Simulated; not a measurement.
# Ru_Al (0) in a 72-atom cell of AlN (P6_3mc)

One charge state (0) of a substitutional impurity in AlN (P6_3mc), run in a cell of 72 host atoms with 1 Al taken out and 1 Ru put in.

Calculated with an electronic-structure code; plane-wave PAW DFT, r2SCAN; relaxation and single points of a defect supercell.

## (1) The starting structure

The cell holds 72 atoms: 35 Al, 36 N and 1 Ru. Cell: a = 9.320 Å, b = 9.320 Å, c = 9.956 Å, α = 90.0°, β = 90.0°, γ = 120.0°. It derives from AlN (space group P6_3mc). Nearest the centre at fractional (0.444, 0.556, 0.500): Ru34 at 0.00 Å, N11 at 1.89 Å, N43 at 1.89 Å, N35 at 1.89 Å, N40 at 1.90 Å, Al9 at 3.07 Å, Al13 at 3.07 Å, Al41 at 3.07 Å.

Coordinates:

```xyz
72
Lattice="9.3196 0.0000 0.0000 -4.6598 8.0710 0.0000 0.0000 0.0000 9.9565" Properties=species:S:1:pos:R:3 pbc="T T T"
Al    1.5533    0.8968    2.4852
Al    0.0000    1.7936    4.9743
N     1.5533    0.8968    4.3848
N     0.0000    1.7936    1.8957
Al    1.5533    0.8968    7.4634
Al    0.0000    1.7936    9.9525
N     1.5533    0.8968    9.3631
N     0.0000    1.7936    6.8739
Al    0.0000    3.5871    2.4852
Al   -1.5533    4.4839    4.9743
N     0.0000    3.5871    4.3848
N    -1.5533    4.4839    1.8957
Al    0.0000    3.5871    7.4634
Al   -1.5533    4.4839    9.9525
N     0.0000    3.5871    9.3631
N    -1.5533    4.4839    6.8739
Al   -1.5533    6.2774    2.4852
Al   -3.1065    7.1742    4.9743
N    -1.5533    6.2774    4.3848
N    -3.1065    7.1742    1.8957
Al   -1.5533    6.2774    7.4634
Al   -3.1065    7.1742    9.9525
N    -1.5533    6.2774    9.3631
N    -3.1065    7.1742    6.8739
Al    4.6598    0.8968    2.4852
Al    3.1065    1.7936    4.9743
N     4.6598    0.8968    4.3848
N     3.1065    1.7936    1.8957
Al    4.6598    0.8968    7.4634
Al    3.1065    1.7936    9.9525
N     4.6598    0.8968    9.3631
N     3.1065    1.7936    6.8739
Al    3.1065    3.5871    2.4852
Ru    1.5533    4.4839    4.9743
N     3.1065    3.5871    4.3848
N     1.5533    4.4839    1.8957
Al    3.1065    3.5871    7.4634
Al    1.5533    4.4839    9.9525
N     3.1065    3.5871    9.3631
N     1.5533    4.4839    6.8739
Al    1.5533    6.2774    2.4852
Al    0.0000    7.1742    4.9743
N     1.5533    6.2774    4.3848
N     0.0000    7.1742    1.8957
Al    1.5533    6.2774    7.4634
Al    0.0000    7.1742    9.9525
N     1.5533    6.2774    9.3631
N     0.0000    7.1742    6.8739
Al    7.7663    0.8968    2.4852
Al    6.2130    1.7936    4.9743
N     7.7663    0.8968    4.3848
N     6.2130    1.7936    1.8957
Al    7.7663    0.8968    7.4634
Al    6.2130    1.7936    9.9525
N     7.7663    0.8968    9.3631
N     6.2130    1.7936    6.8739
Al    6.2130    3.5871    2.4852
Al    4.6598    4.4839    4.9743
N     6.2130    3.5871    4.3848
N     4.6598    4.4839    1.8957
Al    6.2130    3.5871    7.4634
Al    4.6598    4.4839    9.9525
N     6.2130    3.5871    9.3631
N     4.6598    4.4839    6.8739
Al    4.6598    6.2774    2.4852
Al    3.1065    7.1742    4.9743
N     4.6598    6.2774    4.3848
N     3.1065    7.1742    1.8957
Al    4.6598    6.2774    7.4634
Al    3.1065    7.1742    9.9525
N     4.6598    6.2774    9.3631
N     3.1065    7.1742    6.8739
```

The host's dielectric constants go in as inputs: (4.49, 4.49, 4.72) for the electrons alone, (8.15, 8.15, 9.65) with the ions, computed on the host (DFPT, PBEsol, on the r2SCAN cell), and a cell off the functional's own equilibrium shifts the ionic part.

The cell's shortest repeat is 9.3 Å.

The run is spin-polarised, with the moment locked to 1 μB.

## (2) Geometry, r2SCAN

Random displacements of about 0.05 Å break the site symmetry at the start, so that the relaxation can reach a distorted minimum if there is one. Forces are taken at one point at (¼, ¼, ¼). The electron count is odd, so at least one spin is unpaired; this run locks the moment at 1 μB.

q0_M1.relax/input.yaml

```yaml
crystal:
  lattice:
    - [9.31956554, 9.0e-08, 0.0]
    - [-4.65978284, 8.07098046, 0.0]
    - [0.0, 0.0, 9.95647772]
  atoms:
    - { symbol: Al, position: [0.22222222, 0.11111111, 0.24960167] }
    - { symbol: Al, position: [0.11111111, 0.22222222, 0.49960167] }
    - { symbol: "N", position: [0.22222222, 0.11111111, 0.44039833] }
    - { symbol: "N", position: [0.11111111, 0.22222222, 0.19039833] }
    - { symbol: Al, position: [0.22222222, 0.11111111, 0.74960167] }
    - { symbol: Al, position: [0.11111111, 0.22222222, 0.99960167] }
    - { symbol: "N", position: [0.22222222, 0.11111111, 0.94039833] }
    - { symbol: "N", position: [0.11111111, 0.22222222, 0.69039833] }
    - { symbol: Al, position: [0.22222222, 0.44444444, 0.24960167] }
    - { symbol: Al, position: [0.11111111, 0.55555556, 0.49960167] }
    - { symbol: "N", position: [0.22222222, 0.44444444, 0.44039833] }
    - { symbol: "N", position: [0.11111111, 0.55555556, 0.19039833] }
    - { symbol: Al, position: [0.22222222, 0.44444444, 0.74960167] }
    - { symbol: Al, position: [0.11111111, 0.55555556, 0.99960167] }
    - { symbol: "N", position: [0.22222222, 0.44444444, 0.94039833] }
    - { symbol: "N", position: [0.11111111, 0.55555556, 0.69039833] }
    - { symbol: Al, position: [0.22222222, 0.77777778, 0.24960167] }
    - { symbol: Al, position: [0.11111111, 0.88888889, 0.49960167] }
    - { symbol: "N", position: [0.22222222, 0.77777778, 0.44039833] }
    - { symbol: "N", position: [0.11111111, 0.88888889, 0.19039833] }
    - { symbol: Al, position: [0.22222222, 0.77777778, 0.74960167] }
    - { symbol: Al, position: [0.11111111, 0.88888889, 0.99960167] }
    - { symbol: "N", position: [0.22222222, 0.77777778, 0.94039833] }
    - { symbol: "N", position: [0.11111111, 0.88888889, 0.69039833] }
    - { symbol: Al, position: [0.55555556, 0.11111111, 0.24960167] }
    - { symbol: Al, position: [0.44444444, 0.22222222, 0.49960167] }
    - { symbol: "N", position: [0.55555556, 0.11111111, 0.44039833] }
    - { symbol: "N", position: [0.44444444, 0.22222222, 0.19039833] }
    - { symbol: Al, position: [0.55555556, 0.11111111, 0.74960167] }
    - { symbol: Al, position: [0.44444444, 0.22222222, 0.99960167] }
    - { symbol: "N", position: [0.55555556, 0.11111111, 0.94039833] }
    - { symbol: "N", position: [0.44444444, 0.22222222, 0.69039833] }
    - { symbol: Al, position: [0.55555556, 0.44444444, 0.24960167] }
    - { symbol: Ru, position: [0.44444444, 0.55555556, 0.49960167], spin: 1.0 }
    - { symbol: "N", position: [0.55555556, 0.44444444, 0.44039833] }
    - { symbol: "N", position: [0.44444444, 0.55555556, 0.19039833] }
    - { symbol: Al, position: [0.55555556, 0.44444444, 0.74960167] }
    - { symbol: Al, position: [0.44444444, 0.55555556, 0.99960167] }
    - { symbol: "N", position: [0.55555556, 0.44444444, 0.94039833] }
    - { symbol: "N", position: [0.44444444, 0.55555556, 0.69039833] }
    - { symbol: Al, position: [0.55555556, 0.77777778, 0.24960167] }
    - { symbol: Al, position: [0.44444444, 0.88888889, 0.49960167] }
    - { symbol: "N", position: [0.55555556, 0.77777778, 0.44039833] }
    - { symbol: "N", position: [0.44444444, 0.88888889, 0.19039833] }
    - { symbol: Al, position: [0.55555556, 0.77777778, 0.74960167] }
    - { symbol: Al, position: [0.44444444, 0.88888889, 0.99960167] }
    - { symbol: "N", position: [0.55555556, 0.77777778, 0.94039833] }
    - { symbol: "N", position: [0.44444444, 0.88888889, 0.69039833] }
    - { symbol: Al, position: [0.88888889, 0.11111111, 0.24960167] }
    - { symbol: Al, position: [0.77777778, 0.22222222, 0.49960167] }
    - { symbol: "N", position: [0.88888889, 0.11111111, 0.44039833] }
    - { symbol: "N", position: [0.77777778, 0.22222222, 0.19039833] }
    - { symbol: Al, position: [0.88888889, 0.11111111, 0.74960167] }
    - { symbol: Al, position: [0.77777778, 0.22222222, 0.99960167] }
    - { symbol: "N", position: [0.88888889, 0.11111111, 0.94039833] }
    - { symbol: "N", position: [0.77777778, 0.22222222, 0.69039833] }
    - { symbol: Al, position: [0.88888889, 0.44444444, 0.24960167] }
    - { symbol: Al, position: [0.77777778, 0.55555556, 0.49960167] }
    - { symbol: "N", position: [0.88888889, 0.44444444, 0.44039833] }
    - { symbol: "N", position: [0.77777778, 0.55555556, 0.19039833] }
    - { symbol: Al, position: [0.88888889, 0.44444444, 0.74960167] }
    - { symbol: Al, position: [0.77777778, 0.55555556, 0.99960167] }
    - { symbol: "N", position: [0.88888889, 0.44444444, 0.94039833] }
    - { symbol: "N", position: [0.77777778, 0.55555556, 0.69039833] }
    - { symbol: Al, position: [0.88888889, 0.77777778, 0.24960167] }
    - { symbol: Al, position: [0.77777778, 0.88888889, 0.49960167] }
    - { symbol: "N", position: [0.88888889, 0.77777778, 0.44039833] }
    - { symbol: "N", position: [0.77777778, 0.88888889, 0.19039833] }
    - { symbol: Al, position: [0.88888889, 0.77777778, 0.74960167] }
    - { symbol: Al, position: [0.77777778, 0.88888889, 0.99960167] }
    - { symbol: "N", position: [0.88888889, 0.77777778, 0.94039833] }
    - { symbol: "N", position: [0.77777778, 0.88888889, 0.69039833] }
  host:
    repeats: [3, 3, 2]
    atoms:
      - { symbol: Al, position: [0.66666667, 0.33333333, 0.49920333] }
      - { symbol: Al, position: [0.33333333, 0.66666667, 0.99920333] }
      - { symbol: "N", position: [0.66666667, 0.33333333, 0.88079667] }
      - { symbol: "N", position: [0.33333333, 0.66666667, 0.38079667] }
basis:
  ecutwfc: 500
  xc_grid: 2
hamiltonian:
  xc: r2scan
  pseudopotentials: { kind: paw, paw: { folder: soft_1 } }
kpoints:
  mp_grid: { grid: [1, 1, 1], shift: [0.25, 0.25, 0.25] }
magnetization:
  spin_polarized: true
  initial_magnetization: 1
  spin_locking: { lock_magnetization: hard }
scf:
  occupations: { method: fixed }
  max_iter: 80
output:
  forces: true
  charged_corrections:
    epsilon: [4.49, 4.49, 4.72]
    static_epsilon: [8.15, 8.15, 9.65]
    defect_position: [0.444444, 0.555556, 0.499602]
relax:
  f_tol: 0.02
  max_steps: 80
  random_displacement: { amplitude: 0.05, seed: 1505 }
checkpoint:
  write: "../q0_M1.relax.run"
  compress: false
  write_wavefunctions: true
  write_every: 100000
```

Command:

```bash
$ dft run input.yaml --threads 4 --pin off --max-ram 15073MiB --backend cpu --events-out ev --progress --plain --runs-dir out
```

Numbers of over 12 decimals in the logs are rounded to 6 here.

The program printed:

```text
[... repeated set-up lines and file paths are left out, and long positions are rounded to six places ...]
Warning: This run holds its total moment fixed (magnetization.spin_locking.lock_magnetization: hard) and mixes its density by anderson or broyden (scf.mixing.algorithm, typed or taken by auto). [...]
Engine: dft, aarch64-unknown-linux-gnu
Pseudopotentials: kind: paw
Pseudopotential: Al, paw, valence charge 3, recommended cutoff 500 eV (meta_gga), soft_1/Al.paw
Pseudopotential: N, paw, valence charge 5, recommended cutoff 500 eV (meta_gga), soft_1/N.paw
Pseudopotential: Ru, paw, valence charge 16, recommended cutoff 500 eV (meta_gga), soft_1/Ru.paw
Functional definition: r2SCAN
  parameter k0 = 0.174
  parameter k1 = 0.065
  parameter a1 = 4.9479
  exchange = r2scan_x(k0 = k0, k1 = k1, a1 = a1)
  correlation = r2scan_c
Crystal: 72 atoms, lattice volume = 748.907 Å³
Basis set: ecut = 500 eV, 18913 PW (Γ), exchange–correlation on 144×144×150 points (8 copies of the dense FFT grid, shifted against one another)
Bands: 223, of which v1, the nominal top of the filled ones, is band 151 counted from 1 (150 counted from 0)
Symmetry: 1 space group operations
k-points: 1
Non-local potential: Al, projectors of the file, l = 0: 2, l = 1: 2, l = 2: 1
Non-local potential: N, projectors of the file, l = 0: 2, l = 1: 2, l = 2: 1
Non-local potential: Ru, projectors of the file, l = 0: 3, l = 1: 2, l = 2: 2, l = 3: 1
PAW form: soft (Blöchl's): semilocal exchange-correlation on the pseudo side does not see the compensation charge
PAW frozen core: Al, regenerated for the run's functional (the file was generated under x = pbe(κ = 0.804, μ = 0.219515), c = pbe(β = 0.066725))
PAW frozen core: N, regenerated for the run's functional (the file was generated under x = pbe(κ = 0.804, μ = 0.219515), c = pbe(β = 0.066725))
PAW frozen core: Ru, regenerated for the run's functional (the file was generated under x = pbe(κ = 0.804, μ = 0.219515), c = pbe(β = 0.066725))
PAW one-centre angular grid: Al, 302 points (default); XC on 160 Gauss nodes
PAW one-centre angular grid: N, 302 points (default); XC on 160 Gauss nodes
PAW one-centre angular grid: Ru, 590 points (default); XC on 160 Gauss nodes
Initial density: superposition of atomic densities (chi_scale 0.1, normalization cell, long waves kept (reshape's long-wave potential 0.03 eV rms))
Starting moments: Σ|m| = 1 μB on 1 of 72 sites
Initial wavefunctions: pseudopotential atomic-orbital guess
Functional: x = r2scan, c = r2scan; τ floored in thin density (d = 2e-4 eV/Å³)
SCF iter   1: F=—  HF=-38803.169480 eV  |F-HF|=—  |Δ(HF+E_count)|=         —  Δρ=6.90e-2 (↑6.90e-2 ↓6.82e-2)  dr2=1.70e2  dr2_τ=4.96e0  dr2_m=2.33e-1  M=1.000 μB ∫|m|=1.093 μB  β_m=1.20  ethr=3.10e-3  ⟨swp⟩=4.5  Hψ=1534  notcnv=0  defer=140
preconditioner: auto → Resta (q_TF=auto, 2.344 Å⁻¹)  ε∞=3.4  [insulator: Δε(μ)=0.206 eV  Ē_g=15.011 eV  n_scr=162 (ndim 8)  ℏωp=23.2 eV  f_vac=0.000  ε∞_Penn≈3.4]
spin=Collinear: Resta preconditioning applied to the charge; magnetization (m = ρ↑ − ρ↓) channel mixes plain (no charge-response kernel on spin).
SCF iter   2: F=—  HF=-38769.936836 eV  |F-HF|=—  |Δ(HF+E_count)|=    3.32e1  Δρ=3.54e-2 (↑3.54e-2 ↓3.54e-2)  dr2=4.49e1  dr2_τ=4.26e-1  dr2_m=6.48e-3  M=1.000 μB ∫|m|=1.146 μB  β_m=1.20  ethr=3.10e-3  ⟨swp⟩=3.0  Hψ=773  notcnv=0  defer=140  κ⁻¹=1.0e0(r=1)
SCF iter   3: F=—  HF=-38765.671779 eV  |F-HF|=—  |Δ(HF+E_count)|=    4.27e0  Δρ=1.81e-2 (↑1.80e-2 ↓1.81e-2)  dr2=6.27e0  dr2_τ=6.44e-2  dr2_m=4.31e-3  M=1.000 μB ∫|m|=1.212 μB  β_m=1.20  ethr=3.10e-3  ⟨swp⟩=2.0  Hψ=758  notcnv=0  defer=140  κ⁻¹=6.7e-2(r=2)
SCF iter   4: F=—  HF=-38766.351736 eV  |F-HF|=—  |Δ(HF+E_count)|=   6.80e-1  Δρ=1.17e-2 (↑1.17e-2 ↓1.17e-2)  dr2=2.07e0  dr2_τ=3.01e-2  dr2_m=4.53e-4  M=1.000 μB ∫|m|=1.231 μB  β_m=1.20  ethr=2.08e-3  ⟨swp⟩=2.0  Hψ=467  notcnv=0  defer=140  κ⁻¹=7.4e-3(r=3)
SCF iter   5: F=—  HF=-38766.533342 eV  |F-HF|=—  |Δ(HF+E_count)|=   1.82e-1  Δρ=2.72e-3 (↑2.72e-3 ↓2.67e-3)  dr2=1.25e-1  dr2_τ=3.40e-3  dr2_m=3.49e-4  M=1.000 μB ∫|m|=1.240 μB  β_m=1.20  ethr=6.86e-4  ⟨swp⟩=2.0  Hψ=319  notcnv=0  defer=141  κ⁻¹=1.1e-3(r=4)
SCF iter   6: F=—  HF=-38766.554037 eV  |F-HF|=—  |Δ(HF+E_count)|=   2.07e-2  Δρ=8.94e-4 (↑8.84e-4 ↓8.94e-4)  dr2=1.09e-2  dr2_τ=2.17e-4  dr2_m=1.58e-4  M=1.000 μB ∫|m|=1.233 μB  β_m=1.20  ethr=4.14e-5  ⟨swp⟩=3.5  Hψ=577  notcnv=0  defer=141  κ⁻¹=9.7e-5(r=5)
SCF iter   7: F=—  HF=-38766.555313 eV  |F-HF|=—  |Δ(HF+E_count)|=   1.28e-3  Δρ=6.21e-4 (↑6.21e-4 ↓6.15e-4)  dr2=5.13e-3  dr2_τ=1.21e-4  dr2_m=1.92e-5  M=1.000 μB ∫|m|=1.228 μB  β_m=1.20  ethr=3.62e-6  ⟨swp⟩=2.0  Hψ=318  notcnv=0  defer=141  κ⁻¹=2.0e-5(r=6)
SCF iter   8: F=—  HF=-38766.555826 eV  |F-HF|=—  |Δ(HF+E_count)|=   5.13e-4  Δρ=1.58e-4 (↑1.55e-4 ↓1.58e-4)  dr2=4.90e-4  dr2_τ=7.73e-6  dr2_m=7.53e-6  M=1.000 μB ∫|m|=1.220 μB  β_m=1.20  ethr=1.70e-6  ⟨swp⟩=2.0  Hψ=751  notcnv=0  defer=141  κ⁻¹=3.1e-6(r=7)
SCF iter   9: F=—  HF=-38766.555996 eV  |F-HF|=—  |Δ(HF+E_count)|=   1.70e-4  Δρ=7.23e-5 (↑7.23e-5 ↓6.93e-5)  dr2=1.03e-4  dr2_τ=1.50e-6  dr2_m=1.12e-6  M=1.000 μB ∫|m|=1.220 μB  β_m=1.20  ethr=1.63e-7  ⟨swp⟩=2.0  Hψ=615  notcnv=0  defer=141  κ⁻¹=5.9e-7(r=8)
[...]
relax step   4: F+E_penalty+E_count = -38769.81662035 eV  Δ(F+E_penalty+E_count) = -1.276e-1 eV  max|allowed force component| = 2.575e-1 eV/Å  Δτ_max = 0.0994 Å  (8 SCF iters, dr2 threshold 1.00e-4 eV, accepted)
relax step   5: F+E_penalty+E_count = -38769.76398077 eV  Δ(F+E_penalty+E_count) = +5.264e-2 eV  max|allowed force component| = 8.878e-1 eV/Å  Δτ_max = 0.0911 Å  (9 SCF iters, dr2 threshold 4.41e-6 eV, rejected (line search))
relax step   6: F+E_penalty+E_count = -38769.83270090 eV  Δ(F+E_penalty+E_count) = -1.608e-2 eV  max|allowed force component| = 4.489e-2 eV/Å  Δτ_max = 0.0273 Å  (12 SCF iters, accepted)
[...]
relax step   7: F+E_penalty+E_count = -38769.83308199 eV  Δ(F+E_penalty+E_count) = -3.811e-4 eV  max|allowed force component| = 1.972e-2 eV/Å  Δτ_max = 0.0046 Å  (9 SCF iters, accepted)
NSCF: frozen V_eff on 1 k-points
the band table was solved once a step of the walk had ended and its energy, with any forces and stress, was formed, with the checks that follow a solve (2307 applications of the Hamiltonian). They found nothing against the state; [...]
iter 1 solved again at ethr=1.19e-12 eV; its pass at ethr=3.10e-3 eV (dr2=3.60e-9 eV) is discarded
SCF iter   1: F=—  HF=-38769.833082 eV  |F-HF|=—  |Δ(HF+E_count)|=         —  Δρ=5.46e-7 (↑5.46e-7 ↓5.40e-7)  dr2=3.57e-9  dr2_τ=9.47e-11  dr2_m=2.21e-10  M=1.000 μB ∫|m|=1.278 μB  β_m=1.20  ethr=1.19e-12  ⟨swp⟩=3.0  Hψ=1604  notcnv=0
SCF iter   2: F=-38769.833082 eV  HF=-38769.833082 eV  |F-HF|=3.60e-9  |Δ(HF+E_count)|=   4.62e-9  Δρ=3.94e-7 (↑3.94e-7 ↓3.67e-7)  dr2=1.92e-9  dr2_τ=3.61e-11  dr2_m=8.14e-11  M=1.000 μB ∫|m|=1.278 μB  ethr=1.19e-12  ⟨swp⟩=3.0  Hψ=903  notcnv=0
SCF 8 converged in 2 iterations: F = -38769.833082 eV  dr2 = 1.92e-9
NSCF: frozen V_eff on 1 k-points
the band table was solved once a step of the walk had ended and its energy, with any forces and stress, was formed, with the checks that follow a solve (1585 applications of the Hamiltonian). They found nothing against the state; [...]
SCF converged after 2 iterations
Stability not checked: this state was not tested for a lower state beside it, because the mixer in use, unlike msr1, does not test its closes by its own steps (another_mixer; see scf.mixing.algorithm and scf.lower_state_search)
Magnetization: 1.0000 μB (151.0000 up, 150.0000 down)
Absolute magnetization: 1.3001 μB (∫|ρ↑−ρ↓|, with the PAW one-centre terms)
Spin contamination: 0.0670 ħ² per cell (⟨S²⟩ above its minimum at these occupations)
Per-site moments (μB) at R_I (Å): [(2.1740543798217036e-5, 0.776658), (0.00232641, 0.756459), (0.00119674, 0.778074), [... 69 left out ...]
Free energy (F): -38769.833082 eV
Harris-Foulkes:  -38769.833082 eV  (|F-HF|=3.60e-9)
Internal energy: -38769.833082 eV  (E = F + TS)
E sigma→0 (E₀):  -38769.833082 eV
Fermi energy:    9.447468 (↑ 9.447468, ↓ 8.977148) eV
--- Per-component energies (eV) ---
  E_band       = 177.597237
  E_kinetic    = 6117.482202
  E_local      = -10473.952089  (includes V_loc(G=0)·N_el)
  E_nonlocal   = 1980.449499
  E_hartree    = 3970.339151
  E_xc         = -3593.784234
  E_vxc        = -4448.999795  (∫ρ·V_xc dr)
  E_paw        = -24826.410019  (= ΣΔE_a)
  E_vpaw       = -1179.763082  (= ΣTr[D̂ρ^β])
  E_aug_tail   = 0.001030  (compensation charges beyond the density's cutoff)
  E_vtau       = 241.701267  (kinetic-family band-sum trace: ∫τ·v_τ [+ j·A + Jᵃ·Aᵃ] dr)
  E_ewald      = -11940.479553
  E_core_change = -3.479069  (= ΣΔE_core)
  E_smearing   = -0.000000  (= −TS)
  E_closure    = -0.000000  (closes the sum)
  Σ components = -38769.833082   (vs F -38769.833082, Δ=0.00e0)
--- Forces (eV/Å), atoms counted from 1 ---
  atom   1  Al     0.00221009     0.00085340     0.00152711
  atom   2  Al     0.00044598     0.00486464     0.00016485
  [... 6 atoms left out ...]
  atom   9  Al    -0.00173397    -0.00026394     0.00959649
  [... 1 atom left out ...]
  atom  11  N     -0.00034797     0.00405868    -0.00310226
  [... 1 atom left out ...]
  atom  13  Al     0.00269516     0.00144034    -0.00479401
  [... 20 atoms left out ...]
  atom  34  Ru     0.00860368     0.01982621    -0.01088524
  atom  35  N     -0.00247625    -0.01388688     0.00180167
  [... 1 atom left out ...]
  atom  37  Al    -0.00483801     0.00088881    -0.00490198
  [... 2 atoms left out ...]
  atom  40  N      0.00242094     0.00075680     0.00364659
  atom  41  Al    -0.00260073     0.00325401    -0.00630843
  [... 1 atom left out ...]
  atom  43  N     -0.01163602    -0.01532398     0.00487345
  [... 1 atom left out ...]
  atom  45  Al    -0.00074594    -0.00492416    -0.00086524
  [... 27 atoms left out ...]
  max |Σ_I F_I| component: 3.64e-2 eV/Å
--- Band table (eV) ---
  k-point 0 ↑: bands = ["-65.8386", "-35.3158", "-35.2335", "-34.8868", [... 215 left out ...] "18.0370", "18.0642", "18.1577", "18.2267"]
  k-point 0 ↓: bands = ["-65.2020", "-34.6096", "-34.4375", "-34.3747", [... 215 left out ...] "18.0520", "18.0801", "18.1762", "18.2377"]
--- Relaxed structure (7 steps of the walk, 6 accepted, 0 SCFs on fresh bases) ---
  F+E_penalty+E_count = -38769.83308199 eV   max|allowed force component| = 1.972e-2 eV/Å
  atoms:
    - { symbol: Al, position: [0.221457, 0.109831, 0.249894] }
    - { symbol: Al, position: [0.106420, 0.216027, 0.502386] }
    [... 6 atoms left out ...]
    - { symbol: Al, position: [0.214817, 0.439241, 0.248812] }
    [... 1 atom left out ...]
    - { symbol: N, position: [0.195871, 0.427617, 0.437033] }
    [... 1 atom left out ...]
    - { symbol: Al, position: [0.221244, 0.443046, 0.749230] }
    [... 20 atoms left out ...]
    - { symbol: Ru, position: [0.440449, 0.556760, 0.480312] }
    - { symbol: N, position: [0.562671, 0.436125, 0.437150] }
    [... 1 atom left out ...]
    - { symbol: Al, position: [0.553975, 0.444316, 0.749095] }
    [... 2 atoms left out ...]
    - { symbol: N, position: [0.442948, 0.555105, 0.691398] }
    - { symbol: Al, position: [0.558979, 0.783194, 0.249006] }
    [... 1 atom left out ...]
    - { symbol: N, position: [0.570648, 0.801798, 0.437136] }
    [... 1 atom left out ...]
    - { symbol: Al, position: [0.555174, 0.776894, 0.749129] }
    [... 27 atoms left out ...]
```

It took 4.1 min on 4 threads of Arm Neoverse V1, shared host; peak memory 2.8 GiB.

(Part 1 of 2 ends here.)

[Logs are printed without paths, hosts, clocks, repeated set-up lines and the standing remarks that a program may print on its own settings, such as how far it seeks lower states.]

[Hosts, paths, dates, database ids (printed as entryN), source tags and the programs' standing remarks are cut or masked in the printed files.]

[A defect's name tells the site on which it was built; relaxed atoms can leave that site.]

[For some hosts the program warned that the k-mesh of the response run may be too coarse for force constants and the static dielectric constant; such warnings are not shown here.]
